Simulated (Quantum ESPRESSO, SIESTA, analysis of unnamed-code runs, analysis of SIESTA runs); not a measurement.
# Al_As in AlAs (F-43m): levels and formation energies (SIESTA), part 3 of 3

Question: at which Fermi levels does Al_As in AlAs (F-43m) change its charge? Model: a cell of 54 host atoms with 1 As taken out and 1 Al put in.

SIESTA 5.4.2; SIESTA numerical-orbital DFT, PBEsol, DZP basis, PseudoDojo 0.4.1 potentials converted to PSML; charged supercells in a uniform background, point-charge correction with alignment at far sites.

So far. Step 2 (Band edges): The gap at this level is 1.52 eV.

**3. Relaxing each charge state (continued)**

Level of this step: SIESTA numerical-orbital DFT, PBEsol, DZP basis, PseudoDojo 0.4.1 potentials converted to PSML; relaxation of all atoms of a defect supercell at fixed charge in a uniform background (SIESTA).

Electrostatic potential energy in the ac plane at fractional y = 0.417, through the centre, with atoms of As and Al within 0.45 Å of it. With pseudopotentials it is smooth inside the atoms' cores, unlike the true potential.

Values in eV, 13 rows by 16 columns, each cell a mean:
```
-12  -5  -5  -4 -12 -15  -6  -5  -4  -9 -16  -9  -5  -4  -6 -15
 -9  -5  -2  -1  -4  -9  -7  -2  -1  -2  -7  -8  -3  -1  -2  -5
-33 -41 -10  -2  -3 -21 -47 -20  -3  -2 -10 -42 -30  -5  -2  -5
-22 -56 -33  -7  -8 -12 -47 -48 -10  -7  -8 -35 -57 -20  -6  -8
-12  -9 -10  -6 -14 -14  -8 -10  -6 -11 -17  -9 -11  -8  -8 -17
-10  -4  -2  -1  -4  -9  -5  -2  -1  -4  -9  -8  -3  -1  -3  -8
-22 -21  -4  -1  -2 -12 -22  -6  -1  -1  -8 -27 -16  -3  -1  -5
-32 -64 -28  -4  -4 -14 -61 -43  -6  -4  -8 -46 -60 -17  -4  -6
-11 -22 -20  -7 -12 -10 -15 -22  -8  -9 -13 -11 -25 -15  -9 -15
-11  -4  -2  -3  -9 -12  -5  -2  -2  -5 -11  -8  -3  -2  -4 -11
-13 -10  -2  -1  -3 -10 -11  -3  -1  -2  -7 -14  -6  -2  -1  -5
-37 -57 -20  -3  -4 -21 -57 -31  -4  -3 -10 -51 -47 -10  -3  -5
-14 -40 -29  -8 -11 -11 -34 -41 -11 -10 -10 -21 -43 -19  -8 -11
```
Columns run along a (12.1 Å; values clipped at the 3rd and 97th percentile), rows up along c (12.1 Å). Atoms in or near the plane, at fractional coordinates: As at (0.08, 0.08), As at (0.08, 0.42), As at (0.08, 0.75), As at (0.42, 0.08), Al at (0.42, 0.41), As at (0.42, 0.75), As at (0.75, 0.08), As at (0.75, 0.42), As at (0.75, 0.75).

The states that were run, at 2×2×2 shifted by half a step, on 1 MPI rank of Arm Neoverse V2, shared host:

```csv
charge,moment (μB),outcome,structures computed,largest displacement of a host atom from its site (Å),lowest empty less highest filled level (eV)
−2,0,converged,6,0.06,0.65
0,0,converged,8,0.11,-0.13
−1,1,converged,7,0.05,-0.14
+2,0,converged,6,0.26,0.18
+1,1,converged,6,0.18,-0.12
```

At charge 0, −1 and +1 filled and empty levels, counted over both spins and all k-points, touch or overlap: the last carrier shares a level or a band, or the held moment keeps an electron of one spin above an empty level of the other.

Against the host's sites the lattice moves most at charge +2 (0.26 Å); the smallest move among the states is 0.05 Å.

**4. Corrections and levels**

A charged cell interacts with its images and the background. The point-charge term, screened by the static dielectric constant, takes that out, and the potential far from the defect is aligned with the host's. Chemical potentials: Al (fcc) and As (grey arsenic (A7)), run alike.

By state, in eV; the first energy still holds the atoms taken out or put in:

```csv
charge,moment (μB),"energy over the host, electrons at the valence top",point-charge term,potential shift at far sites,its spread,correction
−2,0,2824.48,0.614,-0.026,0.034,0.665
−1,1,2823.52,0.153,-0.040,0.020,0.193
0,0,2822.84,0.000,-,-,0.000
+1,1,2822.30,0.153,-0.081,0.018,0.072
+2,0,2821.95,0.614,-0.110,0.026,0.394
```

Potentials at atomic sites for charge −2, some of the atoms; distances and the model charge refer to the site on which the defect was built:

```csv
atom,distance from that site (Å),potential less the host's (eV),point-charge model (eV)
Al33,2.403,0.797,0.361
As10,4.032,0.015,0.018
As22,4.044,0.019,0.017
As26,4.064,0.009,0.015
Al35,4.701,-0.107,-0.044
Al51,4.711,-0.108,-0.044
As38,5.692,-0.172,-0.103
Al3,6.190,-0.079,-0.085
As48,6.969,-0.122,-0.103
As52,6.973,-0.123,-0.103
Al5,7.397,-0.204,-0.126
```

Over the charge states the far sites scatter by a standard deviation of up to 0.03 eV about the model once its mean shift is taken off, which is the uncertainty of the alignment.

Limit set by the element alone; other compounds of these elements are not counted. Chemical potentials from the elements' reference states: Al 0.00 eV, As -1.01 eV. Formation energy by charge state (Al-rich; gap 1.52 eV):

```csv
charge,at valence top (eV),at conduction bottom (eV),correction included (eV)
+2,2.63,5.66,0.39
+1,2.65,4.17,0.07
0,3.12,3.12,0.00
−1,3.99,2.47,0.19
−2,5.42,2.39,0.66
```

(Fermi level (eV), lowest formation energy (eV)): (0.00, 2.63), (0.14, 2.79), (0.28, 2.93), (0.41, 3.06), (0.55, 3.12), (0.69, 3.12), (0.83, 3.12), (0.97, 3.02), (1.10, 2.88), (1.24, 2.75), (1.38, 2.61), (1.52, 2.39)

Limit set by the element alone; other compounds of these elements are not counted. Chemical potentials from the elements' reference states: As 0.00 eV, Al -1.01 eV. Formation energies (As-rich), with the Fermi level at the valence top and at the conduction bottom (gap 1.52 eV):

```csv
charge,at valence top (eV),at conduction bottom (eV),correction included (eV)
+2,4.64,7.68,0.39
+1,4.67,6.18,0.07
0,5.13,5.13,0.00
−1,6.00,4.49,0.19
−2,7.44,4.41,0.66
```

Fermi level (eV), lowest formation energy (eV) and a bar from the least value:
```
     0.00       4.64 ##########
     0.14       4.80 ################
     0.28       4.94 ######################
     0.41       5.08 ############################
     0.55       5.13 ##############################
     0.69       5.13 ##############################
     0.83       5.13 ##############################
     0.97       5.04 ##########################
     1.10       4.90 ####################
     1.24       4.76 ###############
     1.38       4.63 #########
     1.52       4.41
```

So at this level: (+2/+1) at 0.02 eV (0.34 without the correction), (+1/0) at 0.47 eV (0.54 without the correction), (0/−1) at 0.87 eV (0.68 without the correction) and (−1/−2) at 1.44 eV (0.96 without the correction), in a gap of 1.52 eV.

The charge transition levels (eV, zero at the valence-band top of the host):

```csv
,conduction bottom,valence top
Al_As,1.52,0.00
```

```csv
,level,energy (eV)
Al_As,(+2/+1),0.02
Al_As,(+1/0),0.47
Al_As,(0/−1),0.87
Al_As,(−1/−2),1.44
```

**5. Outcome**

| Item | Value |
| --- | --- |
| gap of the host (SIESTA, PBEsol) | 1.52 eV |
| level (plus 2/plus 1), SIESTA, PBEsol, DZP, 2×2×2 | 0.02 eV above the valence top |
| level (plus 1/0), SIESTA, PBEsol, DZP, 2×2×2 | 0.47 eV above the valence top |
| level (0/minus 1), SIESTA, PBEsol, DZP, 2×2×2 | 0.87 eV above the valence top |
| level (minus 1/minus 2), SIESTA, PBEsol, DZP, 2×2×2 | 1.44 eV above the valence top |

At the level trusted most (SIESTA, PBEsol, DZP, 2×2×2) the charge changes at 0.02 eV (+2/+1), 0.47 eV (+1/0), 0.87 eV (0/−1) and 1.44 eV (−1/−2) above the valence top, in a gap of 1.52 eV. (+2/+1) and (−1/−2) lie within 0.15 eV of a band edge, so whether the charge beyond is stable at all is within the error of the correction. Of the charges placed (−2, −1, 0, +1 and +2), the lowest changes at 0.02 eV (+2/+1), 0.47 eV (+1/0), 0.87 eV (0/−1) and 1.44 eV (−1/−2) above the valence top, in a gap of 1.52 eV. Only the charges −2, −1, 0, +1 and +2 were placed; others may be stable too. Keep in mind: PBEsol makes the gap too small and tends to spread out bound carriers.

[Logs are printed without paths, hosts, clocks, repeated set-up lines and the standing remarks that a program may print on its own settings, such as how far it seeks lower states.]

[Hosts, paths, dates, database ids (printed as entryN), source tags and the programs' standing remarks are cut or masked in the printed files.]

[For some hosts the program warned that the k-mesh of the response run may be too coarse for force constants and the static dielectric constant; such warnings are not shown here.]

[Charge tables in the logs are Mulliken or Hirshfeld populations, whose sizes and signs can differ; where basis functions stand at a vacancy, SIESTA counts their charge against the missing atom's valence.]

[In relaxation paths of CP2K, step 0 can be the structure after the first move, since the trajectory file begins there, and the last row can be the final structure solved once more.]

[This study's Quantum ESPRESSO runs used version 7.5.]
